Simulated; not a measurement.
Records of electronic-structure calculations.

```cif
data_inp
_symmetry_space_group_name_H-M 'F-43m'
_symmetry_Int_Tables_number 216
_cell_length_a 5.8659
_cell_length_b 5.8659
_cell_length_c 5.8659
_cell_angle_alpha 90.000
_cell_angle_beta 90.000
_cell_angle_gamma 90.000
_cell_volume 201.84
loop_
_atom_site_label
_atom_site_type_symbol
_atom_site_symmetry_multiplicity
_atom_site_Wyckoff_symbol
_atom_site_fract_x
_atom_site_fract_y
_atom_site_fract_z
_atom_site_occupancy
In1 In 4 a 0.00000 0.00000 0.00000 1
P1 P 4 d 0.25000 0.25000 0.75000 1
_calc_subject 'InP (F-43m) at temperature and pressure'
_calc_method 'DFT RPBE, scalar-relativistic, plane waves, PAW'
_calc_program 'unnamed code'
_calc_settings_of_one_run 'cutoff 487.2 eV, 12×12×12 k-mesh, fixed occupations, highest temperature 800 K, 4×4×4 q-mesh'
_calc_cost '8 runs, 30 min in all on 4 threads of Intel Xeon Platinum 8488C (Sapphire Rapids), shared host (the runs of this entry)'
_calc_notes 'The database entry behind the starting cell differs from later determinations by our own check (0.1 to 0.3 % short, probably kX units). The program’s warnings: phonon interpolation lacks quadrupole term and thermal expansion settings. The study on the 4×4×4 q-mesh at 20 GPa stopped because modes went imaginary in one of its cells, a sign that the phase is near an instability or that the meshes are too coarse for it.'
_calc_settings_of_these_figures 'RPBE, 487.2 eV, k 12×12×12, q 4×4×4, 5 GPa'
_calc_volume_expansion_coefficient_at_298_k '9.775 1e-6/K'
_calc_c_p_at_298_k '22.50 J/mol-atom/K'
_calc_entropy_at_298_k '32.17 J/mol-atom/K'
_calc_isothermal_bulk_modulus_at_298_k '73.84 GPa'
_calc_grueneisen_parameter_at_298_k '0.4902'
_calc_volume_at_298_k '25.34 Å³/atom'
_calc_principal_linear_expansion_coefficients_at_298_k '3.258, 3.258, 3.258 1e-6/K'
```

[Logs are printed without paths, hosts, clocks, repeated set-up lines and the standing remarks that a program may print on its own settings, such as how far it seeks lower states.]

[Hosts, paths, dates, database ids (printed as entryN), source tags and the programs' standing remarks are cut or masked in the printed files.]

[A step with changed settings may run another functional than the one named; its input shows which.]
